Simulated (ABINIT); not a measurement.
# TlInTe2 (I4/mcm): modes at Γ and the response to a field, part 2 of 3

Aim: the zone-centre modes of TlInTe2 (I4/mcm).

ABINIT 10.8.3; DFT LDA, scalar-relativistic, plane waves, HGH norm-conserving pseudopotentials.

So far. Step 3 (Relaxation): The volume changes by -8.7 % in this run and stands -8.7 % from the first cell. The relaxed cell has a = 8.237, c = 6.951 Å (conventional setting).

## (6) Linear response at Γ

The derivative of the wavefunctions by k comes first, since the response to a field is built on it; then the field and the displacements that symmetry doesn't supply are solved at q = 0.

It reads the wavefunctions written in step 4.

dfpt_gamma.abi

```
ndtset 2

# common to the responses
getwfk_filepath "gso_WFK"
kptopt 2
nqpt 1
qpt 0.0 0.0 0.0
asr 0
chneut 0

# d/dk
rfelfd1 2
rfdir1 1 1 1
iscf1 -3
tolwfr1 1.0d-20

# displacements, field
rfphon2 1
rfatpol2 1 8
rfdir2 1 1 1
rfelfd2 3
getddk2 1
tolvrs2 1.0d-10
prtwf2 0

# basis, mesh and filling
ecut 20.0
ixc 7
ngkpt 6 6 6
nshiftk 1
shiftk 0.5 0.5 0.5
istwfk *1
occopt 1
nband 18
nstep 100
diemac 9.0
prtebands 0
prtgsr 0
useylm 1

# cell and atoms
acell 12.81733226 12.81733226 12.81733226
rprim 
    -0.6072305167 0.6072305167 0.5123887189
    0.6072305167 -0.6072305167 0.5123887189
    0.6072305167 0.6072305167 -0.5123887189
ntypat 3
znucl 81 49 52
natom 8
typat 1 1 2 2 3 3 3 3
xred 
    0.25 0.25 0.0
    0.75 0.75 0.0
    0.75 0.25 0.5
    0.25 0.75 0.5
    0.6842003474 0.1842003474 0.8684006948
    0.1842003474 0.3157996526 0.5
    0.3157996526 0.8157996526 0.1315993052
    0.8157996526 0.6842003474 0.5
pp_dirpath "./pseudo"
pseudos "Tl.hgh, In.hgh, Te.hgh"
```

Run with:

```
$ OMP_NUM_THREADS=1 mpirun -n 16 abinit dfpt_gamma.abi > dfpt_gamma.log
```

Numbers of over 12 decimals in the logs are rounded to 6 here.

dfpt_gamma.abo, the main output file:

```text
[banners, grids, parts of the stress and lines that vanish by symmetry left out]
- input  file    -> dfpt_gamma.abi
- output file    -> dfpt_gamma.abo
- root for input  files -> dfpt_gammai
[...]
DATASET    1 : space group I4/m c m (#140); Bravais tI (body-center tetrag.)
[...]
nfft =      157464          nkpt =         108
[...]
DATASET    2 : space group I4/m c m (#140); Bravais tI (body-center tetrag.)
[...]
nfft =      157464          nkpt =         108
[...]
== DATASET  1 ==================================================================
[...]
cutoff_energies: {ecut:  20.0, pawecutdg:  -1.0, }
[...]
Exchange-correlation functional for the present dataset will be:
  LDA: Perdew-Wang 92 LSD fit to Ceperley-Alder data - ixc=7
[...]
- 52.00000   6.00000     10605                znucl, zion, pspdat
[...]
Perturbation : derivative vs k along direction   1
[...]
-ETOT  1  -16.456647481532     -1.646E+01 8.329E-02 0.000E+00
 ETOT  2  -16.598680019567     -1.420E-01 1.059E-02 0.000E+00
 ETOT  3  -16.602147668987     -3.468E-03 1.321E-04 0.000E+00
 ETOT  4  -16.602286723890     -1.391E-04 3.238E-05 0.000E+00
 ETOT  5  -16.602295269211     -8.545E-06 1.987E-06 0.000E+00
[...]
At SCF step   59   max residual=  9.99E-21 < tolwfr=  1.00E-20 =>converged.
[...]
Perturbation : derivative vs k along direction   2
[...]
-ETOT  1  -16.456647451355     -1.646E+01 8.329E-02 0.000E+00
[...]
At SCF step   58   max residual=  9.99E-21 < tolwfr=  1.00E-20 =>converged.
[...]
Perturbation : derivative vs k along direction   3
[...]
-ETOT  1  -13.677811630710     -1.368E+01 1.357E-01 0.000E+00
[...]
At SCF step   49   max residual=  9.96E-21 < tolwfr=  1.00E-20 =>converged.
[...]
1        1       5.8581782463    0.0000000000
     1        2      -2.5012439143   -0.0000000000
     1        3      -1.4163116325   -0.0000000000
     2        1      -2.5012439143   -0.0000000000
     2        2       5.8581782463    0.0000000000
     2        3      -1.4163116210   -0.0000000000
     3        1      -1.4163116325   -0.0000000000
     3        2      -1.4163116210   -0.0000000000
     3        3       4.1711376535    0.0000000000
[...]
== DATASET  2 ==================================================================
[...]
cutoff_energies: {ecut:  20.0, pawecutdg:  -1.0, }
[...]
Exchange-correlation functional for the present dataset will be:
  LDA: Perdew-Wang 92 LSD fit to Ceperley-Alder data - ixc=7
[...]
Perturbation : displacement of atom   1   along direction   1
[...]
-ETOT  1   53.952510789788     -3.643E+01 2.750E+00 2.380E+05
[...]
At SCF step   43       vres2   =  6.89E-11 < tolvrs=  1.00E-10 =>converged.
[...]
Perturbation : displacement of atom   3   along direction   1
[...]
-ETOT  1   64.874968161433     -3.803E+01 2.253E-01 2.472E+05
[...]
At SCF step   14       vres2   =  1.39E-11 < tolvrs=  1.00E-10 =>converged.
[...]
Perturbation : displacement of atom   5   along direction   1
[...]
-ETOT  1   405.98865249926     -2.207E+02 2.195E+00 1.691E+06
[...]
At SCF step   51       vres2   =  4.23E-11 < tolvrs=  1.00E-10 =>converged.
[...]
Perturbation : displacement of atom   5   along direction   3
[...]
-ETOT  1   457.87996468133     -1.709E+02 2.195E+00 1.850E+06
[...]
At SCF step   13       vres2   =  8.92E-11 < tolvrs=  1.00E-10 =>converged.
[...]
Perturbation : homogeneous electric field along direction   1
[...]
-ETOT  1  -667.96047984580     -6.680E+02 1.209E+01 9.323E+04
[...]
ETOT 20  -722.35792182236     -2.090E-10 1.298E-09 1.713E-09
 ETOT 21  -722.35792182250     -1.380E-10 4.507E-10 9.929E-12
 At SCF step   21       vres2   =  9.93E-12 < tolvrs=  1.00E-10 =>converged.
[...]
Dielectric tensor, in cartesian coordinates,
[...]
1   10   1   10        15.0260602504        -0.0000000000
   1   10   2   10         0.0000000000        -0.0000000000
   1   10   3   10        -0.0000000000        -0.0000000000
   2   10   1   10         0.0000000000        -0.0000000000
   2   10   2   10        15.0260602504        -0.0000000000
   2   10   3   10        -0.0000000000        -0.0000000000
   3   10   1   10         0.0000000000        -0.0000000000
   3   10   2   10        -0.0000000000        -0.0000000000
   3   10   3   10        15.9417369704        -0.0000000000
  Effective charges, in cartesian coordinates,
[...]
1    1   1   10         2.9609018423         0.0000000000
   2    1   1   10         0.0000000000         0.0000000000
   3    1   1   10         0.0000000000         0.0000000000
   1    2   1   10         2.9609018423         0.0000000000
   2    2   1   10         0.0000000000         0.0000000000
[...]
Effective charges, in cartesian coordinates,
[...]
2   10   1    8         0.0249013469         0.0000000000
   3   10   1    8         0.0000000000         0.0000000000
   1   10   2    8         0.0249013469         0.0000000000
   2   10   2    8        -2.7160424455         0.0000000000
   3   10   2    8        -0.0000000000         0.0000000000
   1   10   3    8         0.0000000000         0.0000000000
   2   10   3    8        -0.0000000000         0.0000000000
   3   10   3    8        -3.1424889122         0.0000000000
  Phonon wavevector (reduced coordinates) :  0.00000  0.00000  0.00000
 Phonon energies in Hartree :
[...]
Phonon frequencies in cm-1    :
- -1.948397E+01 -8.112888E+00  2.726860E-01  2.895309E-01  2.895328E-01
-  2.551406E+01  2.551406E+01  3.587223E+01  3.587223E+01  4.933205E+01
-  4.933205E+01  7.224248E+01  7.435860E+01  7.435860E+01  7.670875E+01
-  8.859778E+01  1.053339E+02  1.272130E+02  1.369828E+02  1.369828E+02
-  1.380850E+02  1.587670E+02  1.587670E+02  1.853470E+02
  Phonon at Gamma, with non-analyticity in the
[...]
Phonon energies in Hartree :
[...]
Phonon frequencies in cm-1    :
- -1.948397E+01 -8.112888E+00  2.726860E-01  2.895309E-01  2.916247E-01
-  2.551406E+01  2.551406E+01  3.587223E+01  4.368455E+01  4.933205E+01
-  4.933205E+01  7.224248E+01  7.435860E+01  7.670875E+01  8.715132E+01
-  8.859778E+01  1.053339E+02  1.272130E+02  1.369828E+02  1.369828E+02
-  1.380850E+02  1.587670E+02  1.685478E+02  1.853470E+02
  Phonon at Gamma, with non-analyticity in the
[...]
Phonon energies in Hartree :
[...]
Phonon frequencies in cm-1    :
- -1.948397E+01 -8.112888E+00  2.726860E-01  2.895328E-01  2.916229E-01
-  2.551406E+01  2.551406E+01  3.587223E+01  4.368455E+01  4.933205E+01
-  4.933205E+01  7.224248E+01  7.435860E+01  7.670875E+01  8.715132E+01
-  8.859778E+01  1.053339E+02  1.272130E+02  1.369828E+02  1.369828E+02
-  1.380850E+02  1.587670E+02  1.685478E+02  1.853470E+02
  Phonon at Gamma, with non-analyticity in the
[...]
Phonon energies in Hartree :
[...]
Phonon frequencies in cm-1    :
- -1.948397E+01  2.723056E-01  2.895309E-01  2.895328E-01  2.551406E+01
-  2.551406E+01  2.903035E+01  3.587223E+01  3.587223E+01  4.933205E+01
-  4.933205E+01  7.224248E+01  7.435860E+01  7.435860E+01  7.670875E+01
-  8.859778E+01  1.053339E+02  1.272130E+02  1.369828E+02  1.369828E+02
-  1.587670E+02  1.587670E+02  1.622169E+02  1.853470E+02
[...]
fcart2     0.0000000000E+00  0.0000000000E+00  0.0000000000E+00
           strten2     0.0000000000E+00  0.0000000000E+00  0.0000000000E+00
================================================================================
```

Elapsed: 15 min, on 16 MPI ranks of Arm Neoverse V1, shared host.

This step gave:

```
miss of the charge sum rule                                       : 0.01474 e
largest acoustic frequency at the zone centre before the sum rule : 0.29 cm⁻¹
highest optical zone-centre mode (no LO-TO term)                  : 185.3 cm⁻¹
lowest optical zone-centre mode                                   : -19.48 cm⁻¹
mean high-frequency dielectric constant                           : 15.33
largest Born charge in size (third of the trace)                  : 2.926 e
```

Born charge (rows field, columns displacement), before the sum rule (e), principal values of the symmetric part by kind of site:

| atom | atoms with these values | low | middle | high | mean |
| --- | --- | --- | --- | --- | --- |
| Tl1 | 2 | 2.46 | 2.96 | 2.96 | 2.79 |
| In3 | 2 | 2.48 | 2.48 | 3.82 | 2.93 |
| Te5 | 4 | -3.14 | -2.74 | -2.69 | -2.86 |

In full for In3:

```
2.48 0.00 0.00
0.00 2.48 0.00
0.00 0.00 3.82
```

High-frequency dielectric tensor:

```
15.03  0.00  0.00
 0.00 15.03  0.00
 0.00  0.00 15.94
```

The acoustic modes at Γ come out as far as 0.3 cm⁻¹ from zero, where they should vanish, a small numerical error; the Born charges miss their sum rule by 0.015 e, which is good. The lowest optical mode is imaginary, 19i cm⁻¹, an instability at this level and on this k mesh.

## (7) Modes with the sum rule

anaddb reads the merged derivatives, imposes the acoustic sum rule and charge neutrality, and adds the LO-TO term along chosen directions.

anaddb.abi

```
ddb_filepath "gamma_DDB"
output_file "anaddb.abo"
outdata_prefix "anaddb"
asr 1
chneut 1
enunit 2
eivec 1
nph1l 1
qph1l 0.0 0.0 0.0 1.0
dieflag 2
nph2l 3
qph2l 
    1.0 0.0 0.0 0.0
    0.0 0.0 1.0 0.0
    1.0 1.0 1.0 0.0
```

mrgddb.in

```
gamma_DDB
merged
2
dfpt_gammao_DS2_DDB
gso_DDB
```

Run with:

```
$ mrgddb < mrgddb.in > mrgddb.log
$ OMP_NUM_THREADS=1 anaddb anaddb.abi > anaddb.log
```

anaddb.abo, the main output file:

```text
[banners, grids, parts of the stress and lines that vanish by symmetry left out]
-outvars_anaddb: echo values of input variables ----------------------

 Flags :
[...]
Dielectric Tensor and Effective Charges
[...]
Effective charge tensors after
[...]
Phonon wavevector (reduced coordinates) :  0.00000  0.00000  0.00000
 Phonon energies in Hartree :
[...]
Phonon energies in meV     :
- -2.415902E+00 -1.006108E+00  0.000000E+00  0.000000E+00  0.000000E+00
-  3.163312E+00  3.163312E+00  4.447502E+00  4.447502E+00  6.116252E+00
-  6.116252E+00  8.956844E+00  9.219163E+00  9.219163E+00  9.510526E+00
-  1.098467E+01  1.305961E+01  1.577232E+01  1.698365E+01  1.698365E+01
-  1.712035E+01  1.968457E+01  1.968457E+01  2.298009E+01
 Phonon frequencies in cm-1    :
- -1.948556E+01 -8.114808E+00  0.000000E+00  0.000000E+00  0.000000E+00
-  2.551383E+01  2.551383E+01  3.587152E+01  3.587152E+01  4.933090E+01
-  4.933090E+01  7.224182E+01  7.435757E+01  7.435757E+01  7.670757E+01
-  8.859732E+01  1.053329E+02  1.272124E+02  1.369824E+02  1.369824E+02
-  1.380849E+02  1.587667E+02  1.587667E+02  1.853469E+02
 Phonon frequencies in Thz     :
- -5.841625E-01 -2.432758E-01  0.000000E+00  0.000000E+00  0.000000E+00
-  7.648854E-01  7.648854E-01  1.075401E+00  1.075401E+00  1.478903E+00
-  1.478903E+00  2.165755E+00  2.229184E+00  2.229184E+00  2.299635E+00
-  2.656081E+00  3.157800E+00  3.813731E+00  4.106629E+00  4.106629E+00
-  4.139681E+00  4.759707E+00  4.759707E+00  5.556561E+00
 Phonon energies in Kelvin  :
- -2.803538E+01 -1.167540E+01  0.000000E+00  0.000000E+00  0.000000E+00
-  3.670871E+01  3.670871E+01  5.161112E+01  5.161112E+01  7.097616E+01
-  7.097616E+01  1.039399E+02  1.069839E+02  1.069839E+02  1.103651E+02
-  1.274718E+02  1.515505E+02  1.830302E+02  1.970871E+02  1.970871E+02
-  1.986734E+02  2.284299E+02  2.284299E+02  2.666729E+02
[...]
-  1  0.00000000E+00  0.00000000E+00 -6.91049665E-04
-     0.00000000E+00  0.00000000E+00  0.00000000E+00
-  2  0.00000000E+00  0.00000000E+00 -6.91049665E-04
-     0.00000000E+00  0.00000000E+00  0.00000000E+00
-  3  0.00000000E+00  0.00000000E+00 -6.91018238E-04
-     0.00000000E+00  0.00000000E+00  0.00000000E+00
-  4  0.00000000E+00  0.00000000E+00 -6.91018238E-04
-     0.00000000E+00  0.00000000E+00  0.00000000E+00
-  5  0.00000000E+00  0.00000000E+00 -6.91018060E-04
-     0.00000000E+00  0.00000000E+00  0.00000000E+00
-  6  0.00000000E+00  0.00000000E+00 -6.91018060E-04
-     0.00000000E+00  0.00000000E+00  0.00000000E+00
-  7  0.00000000E+00  0.00000000E+00 -6.91018060E-04
-     0.00000000E+00  0.00000000E+00  0.00000000E+00
-  8  0.00000000E+00  0.00000000E+00 -6.91018060E-04
-     0.00000000E+00  0.00000000E+00  0.00000000E+00
[...]
-  1  0.00000000E+00 -6.91029662E-04  0.00000000E+00
-     0.00000000E+00  0.00000000E+00  0.00000000E+00
-  2  0.00000000E+00 -6.91029662E-04  0.00000000E+00
-     0.00000000E+00  0.00000000E+00  0.00000000E+00
[...]
-     0.00000000E+00  0.00000000E+00  0.00000000E+00
[...]
-     0.00000000E+00  0.00000000E+00  0.00000000E+00
[...]
-     0.00000000E+00  0.00000000E+00  0.00000000E+00
[...]
-     0.00000000E+00  0.00000000E+00  0.00000000E+00
[...]
-  7  0.00000000E+00  0.00000000E+00 -7.16257729E-04
-     0.00000000E+00  0.00000000E+00  0.00000000E+00
-  8  0.00000000E+00  0.00000000E+00  7.16252393E-04
-     0.00000000E+00  0.00000000E+00  0.00000000E+00
[...]
-  1  1.68569319E-05  0.00000000E+00  0.00000000E+00
-     0.00000000E+00  0.00000000E+00  0.00000000E+00
-  2 -1.68569319E-05  0.00000000E+00  0.00000000E+00
-     0.00000000E+00  0.00000000E+00  0.00000000E+00
-  3  1.11719174E-03  0.00000000E+00  0.00000000E+00
-     0.00000000E+00  0.00000000E+00  0.00000000E+00
-  4 -1.11719174E-03  0.00000000E+00  0.00000000E+00
-     0.00000000E+00  0.00000000E+00  0.00000000E+00
[...]
Phonon at Gamma, with non-analyticity in the
[...]
Phonon energies in Hartree :
[...]
Phonon energies in meV     :
- -2.415902E+00 -1.006108E+00  0.000000E+00  0.000000E+00  0.000000E+00
-  3.163312E+00  3.163312E+00  4.447502E+00  5.416651E+00  6.116252E+00
-  6.116252E+00  8.956844E+00  9.219163E+00  9.510526E+00  1.080561E+01
-  1.098467E+01  1.305961E+01  1.577232E+01  1.698365E+01  1.698365E+01
[...]
Phonon frequencies in cm-1    :
[...]
Phonon frequencies in Thz     :
[...]
Phonon energies in Kelvin  :
[...]
Phonon at Gamma, with non-analyticity in the
[...]
Phonon energies in Hartree :
[...]
Phonon energies in meV     :
[...]
Phonon frequencies in cm-1    :
[...]
Phonon frequencies in Thz     :
[...]
Phonon energies in Kelvin  :
[...]
Phonon at Gamma, with non-analyticity in the
[...]
Phonon energies in Hartree :
[...]
Phonon energies in meV     :
[...]
Phonon frequencies in cm-1    :
[...]
Phonon frequencies in Thz     :
[...]
Phonon energies in Kelvin  :
[...]
-  7.097616E+01  1.039399E+02  1.069839E+02  1.103651E+02  1.181476E+02
-  1.274718E+02  1.515505E+02  1.830302E+02  1.970871E+02  1.970871E+02
[...]
-  7  0.00000000E+00  0.00000000E+00 -7.16249591E-04
-     0.00000000E+00  0.00000000E+00  0.00000000E+00
-  8  0.00000000E+00  0.00000000E+00 -7.16260531E-04
-     0.00000000E+00  0.00000000E+00  0.00000000E+00
[...]
;  8 -4.62820623E-04  4.62820623E-04  0.00000000E+00
;     0.00000000E+00  0.00000000E+00  0.00000000E+00
-
```

Wall time 0.52 s (1 thread).

Read from the output:

```yaml
lowest_optical_zone_centre_mode: -19.49 cm⁻¹
highest_mode_moved_by_the_lo_to_term: 168.6 cm⁻¹
```

No LO-TO term; unit eigenvectors of the mass-weighted matrix, from anaddb's displacements. Modes at Γ, with each element's share of the kinetic energy (negative means imaginary):

| mode | frequency (cm⁻¹) | Tl % | In % | Te % |
| --- | --- | --- | --- | --- |
| 1 | -19.5 | 58 | 0 | 42 |
| 2 | -8.1 | 64 | 11 | 25 |
| 3 | 0.0 | 36 | 20 | 44 |
| 4 | 0.0 | 36 | 20 | 44 |
| 5 | 0.0 | 36 | 20 | 44 |
| 6 | 25.5 | 99 | 0 | 0 |
| 7 | 25.5 | 99 | 0 | 0 |
| 8 | 35.9 | 57 | 18 | 25 |
| 9 | 35.9 | 57 | 18 | 25 |
| 10 | 49.3 | 1 | 47 | 52 |
| 11 | 49.3 | 1 | 47 | 52 |
| 12 | 72.2 | 42 | 0 | 58 |
| 13 | 74.4 | 7 | 9 | 84 |
| 14 | 74.4 | 7 | 9 | 84 |
| 15 | 76.7 | 0 | 0 | 100 |
| 16 | 88.6 | 0 | 40 | 60 |
| 17 | 105.3 | 0 | 0 | 100 |
| 18 | 127.2 | 0 | 0 | 100 |
| 19 | 137.0 | 0 | 52 | 48 |
| 20 | 137.0 | 0 | 52 | 48 |
| 21 | 138.1 | 0 | 69 | 31 |
| 22 | 158.8 | 0 | 53 | 47 |
| 23 | 158.8 | 0 | 53 | 47 |
| 24 | 185.3 | 0 | 60 | 40 |

Displacements in mode 1 (-19.5 cm⁻¹), the largest set to 1:
```
Tl1  0.00  0.00  1.00
Tl2  0.00  0.00 -1.00
In3  0.00  0.00  0.00
In4  0.00  0.00  0.00
Te5 -0.54  0.54  0.00
Te6 -0.54 -0.54  0.00
Te7  0.54 -0.54  0.00
Te8  0.54  0.54  0.00
```

Displacements in mode 13 (74.4 cm⁻¹), the largest set to 1:
```
Tl1  0.37  0.00  0.00
Tl2  0.37  0.00  0.00
In3  0.56  0.00  0.00
In4  0.56  0.00  0.00
Te5 -0.55  1.00  0.00
Te6 -0.55 -1.00  0.00
Te7 -0.55  1.00  0.00
Te8 -0.55 -1.00  0.00
```

With imaginary modes the relaxed-ion tensors have no meaning and are not tabulated.

The rule moves no optical mode by more than 0.1 cm⁻¹.

(Continued in part 3 of 3.)

[Host names and launcher messages were left out of these logs when they were recorded.]

[Logs are printed without paths, hosts, clocks, repeated set-up lines and the standing remarks that a program may print on its own settings, such as how far it seeks lower states.]

[Hosts, paths, dates, database ids (printed as entryN), source tags and the programs' standing remarks are cut or masked in the printed files.]
